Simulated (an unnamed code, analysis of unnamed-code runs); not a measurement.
# MgH2 (P4_2/mnm): V_H, q = 0, part 2 of 2

How does the lattice of MgH2 (P4_2/mnm) respond to V_H at charge 0, and which states lie at the filling edge? The model is a cell of 72 host atoms with 1 H taken out.

unnamed code; plane-wave PAW DFT, LDA; relaxation and single points of a defect supercell.

So far: Starting point; Relaxing the atoms, LDA.

## (3) Single point

Level of this step: plane-wave PAW DFT, LDA; single point of a neutral defect supercell on the structure relaxed with LDA (unnamed code).

This run also reports how far each state near the gap is spread, and the spin density at the nuclei.

Input file q0_M1.point/input.yaml:

```yaml
crystal:
  checkpoint: "../q0_M1.relax_smeared.run"
  host: checkpoint
basis:
  ecutwfc: 420
  xc_grid: 2
hamiltonian:
  xc: lda
kpoints:
  mp_grid: { grid: [1, 1, 1] }
magnetization:
  spin_polarized: true
  initial_magnetization: 1
  spin_locking: { lock_magnetization: hard }
scf:
  occupations: { method: fermi_dirac, width: 0.01 }
  max_iter: 60
output:
  forces: true
  eigenvalues: true
  charged_corrections:
    epsilon: [4.16, 4.16, 4.21]
    static_epsilon: [11.89, 11.89, 8.5]
    defect_position: [0.402194, 0.597806, 0.5]
  eigenstates: { localisation: true }
  populations: true
  efg: {}
  band_densities: [{ bands: [v1, v1] }, { bands: [c1, c1] }]
  write_density: true
  write_potential: true
  volumetric_format: npy
checkpoint:
  write: "../q0_M1.point.run"
  compress: false
  write_wavefunctions: false
  write_every: 100000
```

Launch:

```console
> dft run input.yaml --threads 4 --pin off --max-ram 7536MiB --backend cpu --events-out ev --progress --plain --runs-dir out
```

Numbers of over 12 decimals in the logs are rounded to 6 here.

The program printed:

```text
[...]
crystal.checkpoint: the structure is that of <dir>, a `relax` run, at its step 5: its result, under lda at a charge of 0 e; 71 atoms read, 0 with a starting moment; no density is read with it (checkpoint.read); crystal.structure_sha256 for this input is
[...]
Crystal: 71 atoms, lattice volume = 699.899 Å³
Basis set: ecut = 420 eV, 13653 PW (Γ), exchange–correlation on 120×120×120 points (8 copies of the dense FFT grid, shifted against one another)
Bands: 215, of which v1, the nominal top of the filled ones, is band 144 counted from 1 (143 counted from 0)
Symmetry: 1 space group operations
[...]
k-points: 1
[...]
Starting moments: Σ|m| = 1 μB on 71 of 71 sites
[...]
SCF iter   1: F=—  HF=-46400.591179 eV  |F-HF|=—  |Δ(HF+E_count)|=         —  Δρ=4.04e-2 (↑4.04e-2 ↓4.04e-2)  dr2=4.00e1  dr2_m=4.91e-2  M=1.000 μB ∫|m|=1.020 μB  β_m=0.30  ethr=3.10e-3  ⟨swp⟩=6.0  Hψ=1686  notcnv=0  defer=24
[...]
SCF iter   8: F=-46384.751973 eV  HF=-46384.751973 eV  |F-HF|=5.53e-9  |Δ(HF+E_count)|=   7.16e-8  Δρ=6.75e-7 (↑6.75e-7 ↓6.62e-7)  dr2=8.87e-9  dr2_m=8.10e-12  M=1.000 μB ∫|m|=1.026 μB  ethr=3.48e-11  ⟨swp⟩=24.5  Hψ=3875  notcnv=0
SCF 1 converged in 8 iterations: F = -46384.751973 eV  dr2 = 8.87e-9
[...]
SCF converged after 8 iterations
Stability checked in part: among states of this total moment the steps that led to this state did not find it unstable. No probe was made; neither looks for a lower state of another moment (fixed_total_moment; see scf.lower_state_search)
Magnetization: 1.0000 μB (144.0000 up, 143.0000 down)
Absolute magnetization: 1.0266 μB (∫|ρ↑−ρ↓|, with the PAW one-centre terms)
[...]
Per-site moments (μB) at R_I (Å): [(0.000919456, 0.786242), (0.000498523, 0.785455), (0.0020706, 0.788495), [... 68 left out ...]
Free energy (F): -46384.751973 eV
[...]
Internal energy: -46384.751973 eV  (E = F + TS)
E sigma→0 (E₀):  -46384.751973 eV
Fermi energy:    4.813711 (↑ 5.437330, ↓ 3.437110) eV
[...]
--- Forces (eV/Å), atoms counted from 1 ---
  atom   1  Mg     0.00012730     0.00051755     0.00042465
  atom   2  Mg     0.00024249    -0.00021761     0.00013994
  [... 22 atoms left out ...]
  atom  25  Mg     0.00135253    -0.00158636    -0.00028521
  [... 1 atom left out ...]
  atom  27  H      0.00030033     0.00015369    -0.00037788
  atom  28  H     -0.00026788    -0.00031755    -0.00016284
  [... 3 atoms left out ...]
  atom  32  H     -0.00004390     0.00028004    -0.00001330
  [... 1 atom left out ...]
  atom  34  H     -0.00019851     0.00043315     0.00007353
  [... 12 atoms left out ...]
  atom  47  H      0.00090653    -0.00096531     0.00024827
  [... 13 atoms left out ...]
  atom  61  Mg    -0.00078027     0.00073551     0.00147772
  [... 2 atoms left out ...]
  atom  64  H      0.00083122     0.00033650    -0.00018612
  [... 2 atoms left out ...]
  atom  67  Mg    -0.00042082     0.00020030    -0.00122212
  [... 2 atoms left out ...]
  atom  70  H      0.00023099     0.00029306     0.00065207
  [... 1 atom left out ...]
  max |Σ_I F_I| component: 7.49e-7 eV/Å
--- PAW observables at the nuclei: V_zz in 10²¹ V/m², potentials from the cell's mean, atoms counted from 1 ---
  [... 48 lines on atoms farther from the defect left out ...]
  atom  25  Mg V_zz =    -0.812543   η = 0.5204   by run symmetry: allowed
            electrostatic potential = -1096.796860 V   contact ρ = 7714.704551 e/Å³   contact ρ_s (e/Å³): all electrons +0.755498, valence +0.754556
  [... 2 lines on atoms farther from the defect left out ...]
  atom  27  H  V_zz =    -0.558621   η = 0.6185   by run symmetry: allowed
[...]
atom  28  H  V_zz =    -0.558626   η = 0.6183   by run symmetry: allowed
[...]
atom  32  H  V_zz =    -0.558674   η = 0.6186   by run symmetry: allowed
[...]
atom  34  H  V_zz =    -0.558571   η = 0.6189   by run symmetry: allowed
[...]
atom  47  H  V_zz =    -0.529390   η = 0.3916   by run symmetry: allowed
[...]
atom  61  Mg V_zz =    +0.881181   η = 0.1371   by run symmetry: allowed
[...]
atom  64  H  V_zz =    -0.550149   η = 0.6069   by run symmetry: allowed
[...]
atom  67  Mg V_zz =    +0.880309   η = 0.1373   by run symmetry: allowed
[...]
atom  70  H  V_zz =    -0.550162   η = 0.6064   by run symmetry: allowed
[...]
--- Band table (eV) ---
[...]
--- Löwdin populations: 71 sites ---
  site symbol       q [e]    m [muB]
     0     Mg      8.5733     0.0033
     1     Mg      8.5710     0.0001
  [... 22 atoms left out ...]
    24     Mg      8.7000     0.1446
  [... 1 atom left out ...]
    26      H      1.6670     0.0127
    27      H      1.6670     0.0127
  [... 3 atoms left out ...]
    31      H      1.6669     0.0127
  [... 1 atom left out ...]
    33      H      1.6669     0.0127
  [... 12 atoms left out ...]
    46      H      1.6626     0.0417
  [... 13 atoms left out ...]
    60     Mg      8.7024     0.1337
  [... 2 atoms left out ...]
    63      H      1.6668     0.0130
  [... 2 atoms left out ...]
    66     Mg      8.7025     0.1339
  [... 2 atoms left out ...]
    69      H      1.6668     0.0130
  [... 1 atom left out ...]
  spilling = 0.008077 (of n_electrons = 287.000000)
--- Band densities, each state counted as filled ---
  window                                       electrons  max residual (eV)  cut levels
  bands: [v1, v1]                    1.000000 + 1.000000             3.3e-4           0
  bands: [c1, c1]                    1.000000 + 1.000000             1.2e-4           0
```

The job ended after 17 s (4 threads of Arm Neoverse V1, shared host; peak memory 1.1 GiB).

From eigenstates.tsv, first k-point; energies on the run's zero. The participation number counts the atoms that a state is spread over, of 71; bands count from 0.

| spin | band | energy (eV) | occupation | participation | largest share on | share |
| --- | --- | --- | --- | --- | --- | --- |
| down | 137 | 1.669 | 1.00 | 17.8 | H57 | 0.08 |
| down | 138 | 1.671 | 1.00 | 18.0 | H12 | 0.12 |
| down | 139 | 1.675 | 1.00 | 17.8 | H10 | 0.14 |
| down | 140 | 1.675 | 1.00 | 18.8 | H11 | 0.10 |
| down | 141 | 1.675 | 1.00 | 19.0 | H29 | 0.11 |
| down | 142 | 1.677 | 1.00 | 17.7 | H6 | 0.11 |
| down | 143 | 5.182 | 0.00 | 14.9 | Mg25 | 0.14 |
| down | 144 | 6.461 | 0.00 | 58.9 | H47 | 0.02 |
| down | 145 | 7.092 | 0.00 | 52.4 | Mg7 | 0.04 |
| down | 146 | 7.101 | 0.00 | 38.4 | Mg36 | 0.05 |
| down | 147 | 7.104 | 0.00 | 41.8 | Mg13 | 0.05 |
| up | 138 | 1.651 | 1.00 | 17.5 | H39 | 0.12 |
| up | 139 | 1.655 | 1.00 | 18.9 | H29 | 0.11 |
| up | 140 | 1.658 | 1.00 | 17.0 | H10 | 0.09 |
| up | 141 | 1.660 | 1.00 | 20.0 | H65 | 0.12 |
| up | 142 | 1.666 | 1.00 | 17.7 | H6 | 0.09 |
| up | 143 | 4.446 | 1.00 | 12.3 | Mg25 | 0.16 |
| up | 144 | 6.429 | 0.00 | 59.1 | H47 | 0.02 |
| up | 145 | 7.077 | 0.00 | 52.3 | Mg7 | 0.03 |
| up | 146 | 7.090 | 0.00 | 40.0 | Mg49 | 0.06 |
| up | 147 | 7.091 | 0.00 | 40.9 | Mg55 | 0.06 |
| up | 148 | 7.093 | 0.00 | 44.8 | Mg1 | 0.05 |

Under LDA at the zone centre alone, the highest filled state is spin up, spread over 12 of 71 atoms, and the lowest empty one, 0.74 eV above it, is spin down, spread over 15 of 71 atoms.

Löwdin populations of the atoms near the centre, and their excess over far atoms of the same element, which can also hold differences between inequivalent host sites (the log counts sites from 0):

| atom | distance from the centre (Å) | electrons | excess |
| --- | --- | --- | --- |
| Mg25 | 1.89 | 8.700 | 0.126 |
| Mg67 | 1.94 | 8.703 | 0.129 |
| Mg61 | 1.94 | 8.702 | 0.129 |
| H47 | 2.43 | 1.663 | -0.009 |
| H32 | 2.70 | 1.667 | -0.004 |
| H27 | 2.70 | 1.667 | -0.004 |
| H34 | 2.70 | 1.667 | -0.004 |
| H28 | 2.70 | 1.667 | -0.004 |

The atoms' spheres hold 0.21 of the 1 μB, none over 0.03 μB.

Isotropic hyperfine couplings from the contact spin densities (Fermi contact term with core polarisation, no dipolar part), the largest:

| atom | isotope | distance from the centre (Å) | contact spin density (e/Å³) | A (MHz) |
| --- | --- | --- | --- | --- |
| H47 | 1H | 2.43 | 0.0577 | 38.2 |
| Mg67 | 25Mg | 1.94 | 0.833 | -33.8 |
| Mg61 | 25Mg | 1.94 | 0.831 | -33.7 |
| Mg25 | 25Mg | 1.89 | 0.755 | -30.7 |
| H28 | 1H | 2.70 | 0.0244 | 16.2 |
| H27 | 1H | 2.70 | 0.0244 | 16.2 |
| H34 | 1H | 2.70 | 0.0244 | 16.2 |
| H32 | 1H | 2.70 | 0.0244 | 16.2 |
| H9 | 1H | 2.71 | 0.0238 | 15.8 |
| H15 | 1H | 2.71 | 0.0238 | 15.8 |

Spin density in the ab plane at fractional z = 0.500, through the centre, with atoms of Mg and H within 0.45 Å of it.

Values in e/Å³, 13 rows by 16 columns, each cell a mean:
```
 0.000  0.000  0.000  0.000  0.000  0.000  0.000  0.000  0.000  0.001  0.001  0.000  0.000  0.000  0.000  0.000
 0.000 -0.001  0.000  0.000  0.000  0.000  0.001  0.000  0.000  0.002  0.002  0.001  0.000  0.000  0.000  0.000
 0.000  0.000  0.000  0.002  0.004  0.005  0.009  0.006  0.003  0.001  0.000  0.000  0.000  0.000  0.001  0.000
 0.000  0.000  0.000  0.004  0.007  0.030  0.037  0.025  0.012  0.004  0.000  0.000  0.000  0.000  0.001  0.000
 0.000  0.000  0.001  0.008  0.030  0.062  0.071  0.056  0.030  0.010  0.001  0.000  0.000  0.001  0.005  0.002
 0.000  0.000  0.001  0.008  0.026  0.053  0.074  0.070  0.039  0.010  0.001  0.000  0.000  0.001  0.006  0.003
 0.000  0.000  0.000  0.003  0.012  0.027  0.042  0.041  0.019  0.002  0.001  0.001  0.000  0.000  0.001  0.000
 0.000  0.003  0.001  0.001  0.003  0.007  0.010  0.007  0.002  0.016  0.017  0.006  0.002  0.000  0.000  0.000
 0.000  0.002  0.001  0.000  0.000  0.000  0.000  0.000  0.002  0.012  0.016  0.007  0.002  0.000  0.000  0.000
 0.000  0.000  0.000  0.000  0.000  0.000  0.000  0.000  0.001  0.003  0.005  0.001  0.001  0.000  0.000  0.000
 0.000  0.000  0.000  0.000  0.000  0.000  0.001  0.000  0.000  0.000  0.001  0.000  0.001  0.002  0.002  0.001
 0.000  0.000  0.000  0.001  0.001  0.002  0.008  0.003  0.000  0.000  0.000  0.000  0.001  0.003  0.007  0.002
 0.000  0.000  0.000  0.000  0.000  0.001  0.003  0.002  0.000  0.000  0.000  0.000  0.000  0.001  0.001  0.000
```
Columns run along a (8.9 Å), rows up along b (8.9 Å). Atoms in or near the plane, at fractional coordinates: Mg at (0.25, 0.25), H at (0.40, 0.10), H at (0.10, 0.40), Mg at (0.25, 0.75), H at (0.10, 0.90), Mg at (0.75, 0.25), H at (0.90, 0.10), H at (0.60, 0.40), Mg at (0.75, 0.75), H at (0.90, 0.60), H at (0.60, 0.90).

Valence density in the ab plane at fractional z = 0.500, through the centre, with atoms of Mg and H within 0.45 Å of it. It is the smooth field of the valence electrons, not physical close to the nuclei.

Ten steps, logarithmic in the rise over the least value, from '_' (0 e/Å³) to '@' (23 e/Å³), each cell a mean:
```
........__________________....::..________________
..::----..________________..----::..______________
..::----..________________..----::..______________
__..::::........__________....::........__________
______....++##++..______________..--****--________
________::%%@@%%--______________..**@@@@++..______
________..##@@##--________________++%%%%==..______
__________::==--__________________..----........__
________________________________________..::--::..
________________________________________..::----::
__________________________________________..::::..
____________________________________________......
....::..__________________....::..________________
..::--::..________________..----::________________
..::----..________________..----::..______________
__..::::......____________....::........__________
______....++##++..______________..--****--________
________::%%@@%%--______________..**@@@@**..______
________..##%%##::________________++%%%%++..______
__________::==--........__________..====........__
________________..::--::..______________..::--::..
________________..--==::..______________..::----::
________________..::::::..________________..::::..
__________________......____________________......
```
Columns run along a (8.9 Å), rows up along b (8.9 Å). Atoms in or near the plane, at fractional coordinates: Mg at (0.25, 0.25), H at (0.40, 0.10), H at (0.10, 0.40), Mg at (0.25, 0.75), H at (0.10, 0.90), Mg at (0.75, 0.25), H at (0.90, 0.10), H at (0.60, 0.40), Mg at (0.75, 0.75), H at (0.90, 0.60), H at (0.60, 0.90).

Electrostatic potential energy in the ab plane at fractional z = 0.500, through the centre, with atoms of Mg and H within 0.45 Å of it. With pseudopotentials it is smooth inside the atoms' cores, unlike the true potential.

Ten even steps from '0' (-53 eV) to '9' (8 eV), each cell a mean:
```
9999999999999999999999999
9846999999999964899999999
9835999999999963899999999
9988877789999998887789999
9999731378999999852258999
9998600058999999730027999
9998610168999999840048999
9999864589999999875578999
9999988899999999998898679
9999999999999999999998349
9999999999999999999999789
9999999999999999999999999
9999999999999999999999999
9846999999999964899999999
9735999999999953899999999
9988877789999998887789999
9999731378999999852158999
9998600058999999730027999
9998610168999999840038999
9999864689999999875478999
9999988897689999988888679
9999999995279999999998349
9999999998789999999999789
9999999999999999999999999
```
Columns run along a (8.9 Å; values clipped at the 3rd and 97th percentile), rows up along b (8.9 Å). Atoms in or near the plane, at fractional coordinates: Mg at (0.25, 0.25), H at (0.40, 0.10), H at (0.10, 0.40), Mg at (0.25, 0.75), H at (0.10, 0.90), Mg at (0.75, 0.25), H at (0.90, 0.10), H at (0.60, 0.40), Mg at (0.75, 0.75), H at (0.90, 0.60), H at (0.60, 0.90).

From the caveats of place-levels on the LDA run of this state at the zone centre alone, each cut to its opening words:

- charge 0 (1 μB): its only k-point is the zone centre, where a defect's energies can be off by tenths of an eV or more

## (4) Outcome

```yaml
charge: 0
total_moment: 1.00 μB, locked in the input
energy_gained_in_the_first_finished_relaxation_of_this_state_as_set_up: 0.47 eV, from the randomly displaced start
largest_displacement_from_the_ideal_sites: 0.02 Å
atoms_nearest_to_the_centre: Mg 1.89, Mg 1.94, Mg 1.94, H 2.43, H 2.70, H 2.70, H 2.70, H 2.70, H 2.71, H 2.71, H 2.71, H 2.71 Å
highest_filled_state_at_the_first_k_point: spin up, spread over 12 of 71 atoms
lowest_empty_state_at_the_first_k_point: 0.74 eV above it, spin down, spread over 15 of 71 atoms
largest_contact_hyperfine_coupling: 38 MHz (1H, H47)
```

At charge 0 the cell relaxes by 0.47 eV from its start (a figure that depends in part on that start) in its first finished relaxation; after the last one (LDA) atoms stand up to 0.02 Å from the ideal sites; at the first k-point the highest filled state is spread over 12 of 71 atoms and the lowest empty one lies 0.74 eV above it. place-levels (LDA) holds charge 0 at 1 μB. The energy fell by 0.466 eV from the randomly displaced start; against the sites as typed, H65 ends farthest off, by 0.02 Å, once the mean shift is taken out. Keep in mind: sampling at the zone centre alone can move energies of charged and open-shell states by tenths of an eV or more in cells of this size; the images are only 8.9 Å apart; LDA makes the gap too small and tends to spread out bound carriers.

[Logs are printed without paths, hosts, clocks, repeated set-up lines and the standing remarks that a program may print on its own settings, such as how far it seeks lower states.]

[Hosts, paths, dates, database ids (printed as entryN), source tags and the programs' standing remarks are cut or masked in the printed files.]

[A defect's name tells the site on which it was built; relaxed atoms can leave that site.]

[For some hosts the program warned that the k-mesh of the response run may be too coarse for force constants and the static dielectric constant; such warnings are not shown here.]
